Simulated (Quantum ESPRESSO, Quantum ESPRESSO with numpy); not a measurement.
## AlP: gap against imposed strain, fitted and tested on a withheld row

The database entry behind the starting cell differs from later determinations by our own check (0.1 to 0.3 % short, probably kX units), so it need not match the best structure at ambient conditions.

System: AlP, 1 Al and 1 P in the cell. From the study “AlP under biaxial strain, [001] free”.

Method: DFT PBE, scalar-relativistic, plane waves, PseudoDojo norm-conserving pseudopotentials, table sr-pbe-0.4.1-standard (Quantum ESPRESSO 7.5). Settings shared by all rows: cutoff 44 Ry, 8×8×8 k-mesh. Under compression the gap changes by -87 meV for each per cent of compression (line through 5 points, worst residual 1 meV). Under tension the gap changes by -103 meV for each per cent of tension (line through 5 points, worst residual 2 meV). The strain splits the valence top: the next level lies 96 meV below it at -1 % and 89 meV below it at +1 %. Without spin–orbit coupling, spacings that are not well above its splitting, and the hole masses, are not those of the real crystal. Semilocal functionals usually give gaps that are too small, and light masses that are too light along with them.

In-plane strain imposed, axis [001] free.

Computed values, one withheld:

```csv
imposed strain,gap (eV)
-0.02,?
-0.015,1.4960
-0.01,1.5397
-0.005,1.5827
0,1.6251
0.005,1.5713
0.01,1.5194
0.015,1.4681
0.02,1.4191
```

**Question.** Choose a law, fit it, and give the withheld gap (imposed strain = -0.02).

**Law.** Strain of this kind splits degenerate edges, and another branch bounds the gap on each side of zero, so two straight lines meet in a kink at x = 0, where x is the imposed strain. In symbols, E_g = c0 + c1 min(x, 0) + c2 max(x, 0), with gap in eV.

**Fit.** Least squares on 8 rows gives c0 = 1.62416, c1 = 8.49773 and c2 = -10.3385.

```csv
imposed strain,computed,fit,computed − fit
-0.015,1.4960,1.49669,-0.00069
-0.01,1.5397,1.53918,0.00052
-0.005,1.5827,1.58167,0.00103
0,1.6251,1.62416,0.00094
0.005,1.5713,1.57247,-0.00117
0.01,1.5194,1.52077,-0.00137
0.015,1.4681,1.46908,-0.00098
0.02,1.4191,1.41739,0.00171
```

The gap moves by -85 meV for each per cent of compression and by -103 meV for each per cent of tension.

**Prediction.** At imposed strain = -0.02 the law predicts 1.45421 eV. The computed value is 1.4516 eV, 0.00261 below the prediction (0.2 % of it). The row lies beyond the fitted rows, so this is an extrapolation. The miss is 2.3 times the rms residual of the fit, 0.00111.

Measured cost of this study's runs, whether or not they are used above (Quantum ESPRESSO's pw.x, PBE, AlP, 2 atoms, cutoff 44 Ry), all on 4 MPI ranks of Arm Neoverse V1, shared host:

| run | k-mesh | dense mesh | runs | wall time |
| --- | --- | --- | --- | --- |
| SCF | 6×6×6 | – | 1 | 1.3 s |
| cell relaxation | 8×8×8 | – | 1 | 7.6 s |
| SCF | 8×8×8 | – | 16 | 2 to 3.1 s each |
| states at fixed density | 16×16×16 | 16×16×16 | 1 | 7.8 s |
| bands at fixed density | – | – | 26 | 1.6 to 10 s each |
| states at fixed density | 12×12×12 | 12×12×12 | 8 | 7.9 to 8.4 s each |

Each time is that of one step. Some steps read the files of earlier runs, which need not all be listed here.

[Launcher and loader lines and one remark on files are left out of these logs.]

[Logs are printed without paths, hosts, clocks, repeated set-up lines and the standing remarks that a program may print on its own settings, such as how far it seeks lower states.]

[Hosts, paths, dates, database ids (printed as entryN), source tags and the programs' standing remarks are cut or masked in the printed files.]
